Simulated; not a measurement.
# The substitutional impurity Y_B in BP (F-43m) at charge 0, part 2 of 2

Wanted: the geometry of Y_B at charge 0 in BP (F-43m), and the states that it brings. We take a cell of 54 host atoms with 1 B taken out and 1 Y put in.

Plane-wave PAW DFT, r2SCAN; relaxation and single points of a defect supercell.

So far. Step 2 (Relaxation, r2SCAN): Among the atoms that came to bonding distance: P22–P4 2.47 Å (from 3.21); P22–P20 2.47 Å (from 3.21).

**3. Single point**

Level of this step: plane-wave PAW DFT, r2SCAN; single point of a neutral defect supercell on the structure relaxed with r2SCAN; PAW set soft_1.

This run also reports how far each state near the gap is spread.

q0.point/input.yaml reads:

```yaml
crystal:
  checkpoint: "../q0.relax.run"
  host: checkpoint
basis:
  ecutwfc: 500
  xc_grid: 2
hamiltonian:
  xc: r2scan
  pseudopotentials: { kind: paw, paw: { folder: soft_1 } }
kpoints:
  mp_grid: { grid: [2, 2, 2], shift: [0.5, 0.5, 0.5] }
scf:
  occupations: { method: fixed }
  max_iter: 100
output:
  forces: true
  eigenvalues: true
  charged_corrections:
    epsilon: 9.31
    static_epsilon: 9.42
    defect_position: [0.666667, 0.333333, 0.666667]
  eigenstates: { localisation: true }
  populations: true
  band_densities: [{ bands: [v1, v1] }, { bands: [c1, c1] }]
  write_density: true
  write_potential: true
  volumetric_format: npy
checkpoint:
  read: "../q0.relax.run"
  write: "../q0.point.run"
  compress: false
  write_wavefunctions: false
  write_every: 100000
```

On the command line:

```bash
dft run input.yaml --threads 4 --pin off --max-ram 7536MiB --backend cpu --events-out ev --progress --plain --runs-dir out
```

Numbers of over 12 decimals in the logs are rounded to 6 here.

The log of the run:

```text
[...]
crystal.checkpoint: the structure is that of <dir>, a `relax` run, at its step 12: its result, under r2scan at a charge of 0 e; 54 atoms read, 0 with a starting moment; crystal.structure_sha256 for this input is
[...]
Crystal: 54 atoms, lattice volume = 630.129 Å³
Basis set: ecut = 500 eV, 16049 PW (Γ), exchange–correlation on 144×144×144 points (8 copies of the dense FFT grid, shifted against one another)
Bands: 166, of which v1, the nominal top of the filled ones, is band 112 counted from 1 (111 counted from 0)
Symmetry: 1 space group operations
[...]
k-points: 4 of 8 (time reversal used)
[...]
SCF iter   1: F=—  HF=-28448.069059 eV  |F-HF|=—  |Δ(HF+E_count)|=         —  Δρ=1.36e-6  dr2=9.04e-9  dr2_τ=3.66e-10  ethr=1.28e-11  ⟨swp⟩=3.0  Hψ=1554  notcnv=0
[...]
SCF iter   2: F=-28448.069059 eV  HF=-28448.069059 eV  |F-HF|=2.18e-9  |Δ(HF+E_count)|=   3.58e-9  Δρ=8.61e-7  dr2=3.52e-9  dr2_τ=1.15e-10  ethr=4.04e-12  ⟨swp⟩=8.8  Hψ=3099  notcnv=0
SCF 1 converged in 2 iterations: F = -28448.069059 eV  dr2 = 3.52e-9
[...]
SCF converged after 2 iterations
Free energy (F): -28448.069059 eV
[...]
Internal energy: -28448.069059 eV  (E = F + TS)
E sigma→0 (E₀):  -28448.069059 eV
Fermi energy:    10.184955 eV
[...]
--- Forces (eV/Å), atoms counted from 1 ---
  atom   1  B     -0.00047226    -0.00058215    -0.00044885
  atom   2  P     -0.00067646     0.00057874    -0.00069955
  [... 19 atoms left out ...]
  atom  22  P      0.00168525    -0.00082157    -0.00394983
  [... 1 atom left out ...]
  atom  24  P     -0.00012213    -0.00021933     0.00052655
  [... 3 atoms left out ...]
  atom  28  P      0.00027756    -0.00096463    -0.00015503
  atom  29  B     -0.00066465    -0.00007322    -0.00061004
  [... 5 atoms left out ...]
  atom  35  B     -0.00047529     0.00032014     0.00051294
  [... 1 atom left out ...]
  atom  37  B     -0.00015877    -0.00180705     0.00194792
  [... 2 atoms left out ...]
  atom  40  P      0.00036562     0.00000996     0.00020137
  [... 6 atoms left out ...]
  atom  47  Y     -0.00212232     0.00059118    -0.00281467
  [... 3 atoms left out ...]
  atom  51  B      0.00022111     0.00006327    -0.00043414
  [... 1 atom left out ...]
  atom  53  B      0.00060283    -0.00029615     0.00028379
  [... 1 atom left out ...]
  max |Σ_I F_I| component: 4.67e-3 eV/Å
--- Band table (eV) ---
[...]
[... further k-points left out ...]
--- Löwdin populations: 54 sites ---
  site symbol       q [e]
     0      B      3.6370
     1      P      4.2398
  [... 19 atoms left out ...]
    21      P      4.5353
  [... 1 atom left out ...]
    23      P      4.5673
  [... 3 atoms left out ...]
    27      P      4.6162
    28      B      3.6727
  [... 5 atoms left out ...]
    34      B      3.6475
  [... 1 atom left out ...]
    36      B      3.6399
  [... 2 atoms left out ...]
    39      P      4.5673
  [... 6 atoms left out ...]
    46      Y     10.5144
  [... 3 atoms left out ...]
    50      B      3.6475
  [... 1 atom left out ...]
    52      B      3.6568
  [... 1 atom left out ...]
  spilling = 0.008601 (of n_electrons = 224.000000)
--- Band densities, each state counted as filled ---
  window                                       electrons  max residual (eV)  cut levels
  bands: [v1, v1]                               2.000000             2.6e-9           0
  bands: [c1, c1]                               2.000000             2.8e-5           0
```

Elapsed: 31 s, on 4 threads of Arm Neoverse V1, shared host; peak memory 2.7 GiB.

From eigenstates.tsv, first k-point; energies on the run's zero. The participation number counts the atoms that a state is spread over, of 54; bands count from 0.

```tsv
spin	band	energy (eV)	occupation	participation	largest share on	share
both	106	8.398	2.00	43.2	B29	0.04
both	107	8.770	2.00	36.0	P28	0.08
both	108	8.963	2.00	43.4	P24	0.05
both	109	9.421	2.00	22.6	P22	0.15
both	110	9.784	2.00	25.6	Y47	0.09
both	111	9.932	2.00	19.3	P24	0.12
both	112	11.183	0.00	24.4	Y47	0.14
both	113	11.415	0.00	45.0	Y47	0.06
both	114	11.481	0.00	50.7	P22	0.04
both	115	11.693	0.00	45.0	Y47	0.04
both	116	11.791	0.00	45.6	Y47	0.04
```

Under r2SCAN at the first k-point of a 2×2×2 shifted mesh, the highest filled state is spread over 19 of 54 atoms, and the lowest empty one, 1.25 eV above it, is spread over 24 of 54 atoms.

Löwdin populations of the atoms near the centre, and their excess over far atoms of the same element, which can also hold differences between inequivalent host sites (the log counts sites from 0):

```tsv
atom	distance from the centre (Å)	electrons	excess
Y47	0.81	10.514	-
P28	1.94	4.616	0.347
P24	2.34	4.567	0.298
P40	2.34	4.567	0.298
P22	2.94	4.535	0.266
B53	3.15	3.657	0.022
B35	3.21	3.648	0.012
B51	3.21	3.648	0.012
```

Smooth density of the highest filled band in the bc plane at fractional x = 0.667, through the centre, with atoms of B and Y within 0.45 Å of it.

Ten steps, logarithmic in the rise over the least value, from '0' (0.000 Å⁻³) to '9' (0.059 Å⁻³), each cell a mean:
```
332123345762101111232111223
221246655665432211121111112
111468876444443210000023321
210368987532332211000024543
211247887642112222110024554
212345776532112333321012454
223456787421112344442001244
455545678631123454565213444
676665766642223444576414666
666777775433223333466534666
444577765322223321245543565
223456664311233432012322454
224445664321123443100111344
323443455432113454321000244
431122456653212355443210134
444334677665431244454321123
244456799855543123455422222
123456789863454213444322332
101245567763234312332124553
200135775432123321111025665
300125898631012321100024665
312224799963101222100013566
323443579985200122111002456
333444345764200001122111234
```
Columns run along b (9.6 Å), rows up along c (9.6 Å). Atoms in or near the plane, at fractional coordinates: B at (0.00, 0.01), B at (0.00, 0.33), B at (0.99, 0.67), B at (0.34, 0.00), B at (0.34, 0.33), Y at (0.24, 0.68), B at (0.67, 0.00), B at (0.67, 0.33), B at (0.66, 0.67).

Smooth density of the lowest empty band in the bc plane at fractional x = 0.667, through the centre, with atoms of B and Y within 0.45 Å of it.

Values in units of 1e-2 Å⁻³, 13 rows by 16 columns, each cell a mean:
```
0.3 0.5 0.3 0.3 0.3 0.7 0.6 0.3 0.2 0.1 0.1 0.7 0.6 0.2 0.2 0.2
0.2 0.3 0.4 0.9 0.9 0.3 0.2 0.2 0.3 0.2 0.1 0.1 0.2 0.4 0.5 0.2
0.4 0.5 0.6 0.7 1.2 0.8 0.3 0.1 0.1 0.2 0.2 0.2 0.3 0.6 1.0 0.5
1.1 0.6 0.6 1.1 1.1 0.9 0.7 0.4 0.1 0.3 0.4 0.3 0.3 0.7 1.7 1.6
1.3 0.7 1.2 4.0 2.2 0.8 0.4 0.7 0.4 0.2 0.3 0.3 0.2 0.4 0.7 0.7
0.5 0.6 0.7 2.0 1.5 0.8 0.3 0.4 0.5 0.2 0.2 0.2 0.3 0.4 0.2 0.1
0.3 0.6 0.8 0.7 0.4 0.3 0.3 0.2 0.2 0.1 0.2 0.2 0.2 0.4 0.3 0.2
0.5 0.4 0.5 0.7 1.1 1.3 0.7 0.3 0.1 0.1 0.3 0.3 0.1 0.1 0.1 0.3
0.4 0.4 0.3 0.4 0.9 1.2 0.9 0.4 0.1 0.1 0.2 0.3 0.2 0.1 0.1 0.2
0.2 0.1 0.2 0.3 0.4 0.9 0.8 0.3 0.2 0.1 0.1 0.1 0.1 0.1 0.2 0.2
0.1 0.1 0.3 0.5 0.4 0.4 0.6 0.6 0.5 0.2 0.1 0.1 0.1 0.1 0.2 0.2
0.3 0.2 0.2 0.3 0.4 0.6 0.5 0.4 0.3 0.2 0.3 0.3 0.1 0.1 0.1 0.2
0.5 0.4 0.2 0.2 0.3 0.5 0.6 0.3 0.1 0.1 0.3 1.2 0.5 0.1 0.2 0.3
```
Columns run along b (9.6 Å), rows up along c (9.6 Å). Atoms in or near the plane, at fractional coordinates: B at (0.00, 0.01), B at (0.00, 0.33), B at (0.99, 0.67), B at (0.34, 0.00), B at (0.34, 0.33), Y at (0.24, 0.68), B at (0.67, 0.00), B at (0.67, 0.33), B at (0.66, 0.67).

Electrostatic potential energy in the bc plane at fractional x = 0.667, through the centre, with atoms of B and Y within 0.45 Å of it. With pseudopotentials it is smooth inside the atoms' cores, unlike the true potential.

Ten even steps from '0' (-33 eV) to '9' (12 eV), each cell a mean:
```
015875674105877773005877773
657875578657863467557864467
888987678999873147888873247
899888889999986447899986447
898766789999999878999998878
898620147999999877899999877
588610003799999832479999732
058730000489999830038999720
027872000279877862016877751
457887421479864477557753576
888888876789963258889862258
999878899999986457999985457
999888899999999878999998778
899998888899999877899999877
379999852379999841379999842
027998850027999840027999840
016876773005877773015877772
547863367546863467557853467
888873137888873147889863247
999986446899986447899986447
999999777999999878999999878
899999876899999877899999876
279999851269999841379999841
027888850017999840027999840
```
Columns run along b (9.6 Å; values clipped at the 3rd and 97th percentile), rows up along c (9.6 Å). Atoms in or near the plane, at fractional coordinates: B at (0.00, 0.01), B at (0.00, 0.33), B at (0.99, 0.67), B at (0.34, 0.00), B at (0.34, 0.33), Y at (0.24, 0.68), B at (0.67, 0.00), B at (0.67, 0.33), B at (0.66, 0.67).

From the caveats of place-levels on the r2SCAN run of this state at a 2×2×2 shifted mesh, each cut to its opening words:

- charge 0: its alignment with the host at atomic sites is doubtful: the mean over the far sites moves by +0.0695 eV from their farther parts to their nearer, more than [...]

**4. Summary of results**

| Item | Value |
| --- | --- |
| charge | 0 |
| total moment | none, the run has no spin polarisation |
| energy gained in the first finished relaxation of this state as set up | 15.40 eV, from the randomly displaced start |
| largest displacement from the ideal sites | 0.97 Å |
| neighbours of Y47 | P 2.44, P 2.44, P 2.45, B 2.56, P 2.69, B 2.81, B 2.81 Å |
| move of Y47 off its site | 0.81 Å |
| highest filled state at the first k-point | spread over 19 of 54 atoms |
| lowest empty state at the first k-point | 1.25 eV above it, spread over 24 of 54 atoms |

At charge 0 the cell relaxes by 15.40 eV from its start (a figure that depends in part on that start) in its first finished relaxation; after the last one (r2SCAN) atoms stand up to 0.97 Å from the ideal sites; at the first k-point the highest filled state is spread over 19 of 54 atoms and the lowest empty one lies 1.25 eV above it. place-levels (r2SCAN) holds charge 0 at 0 μB (lowest) and 2 μB (1.06 eV over the lowest), and puts (+1/0) at 0.34 eV and (0/−1) at 1.49 eV (with band filling) above the valence top, with a gap of 1.41 eV. The energy fell by 15.404 eV from the randomly displaced start; against the sites as typed, P22 ends farthest off, by 0.97 Å, once the mean shift is taken out. Y47 ends 0.81 Å from where it was put, so the defect's name tells the start alone. Keep in mind: r2SCAN makes the gap too small and tends to spread out bound carriers.

[Logs are printed without paths, hosts, clocks, repeated set-up lines and the standing remarks that a program may print on its own settings, such as how far it seeks lower states.]

[Hosts, paths, dates, database ids (printed as entryN), source tags and the programs' standing remarks are cut or masked in the printed files.]

[A defect's name tells the site on which it was built; relaxed atoms can leave that site.]

[For some hosts the program warned that the k-mesh of the response run may be too coarse for force constants and the static dielectric constant; such warnings are not shown here.]
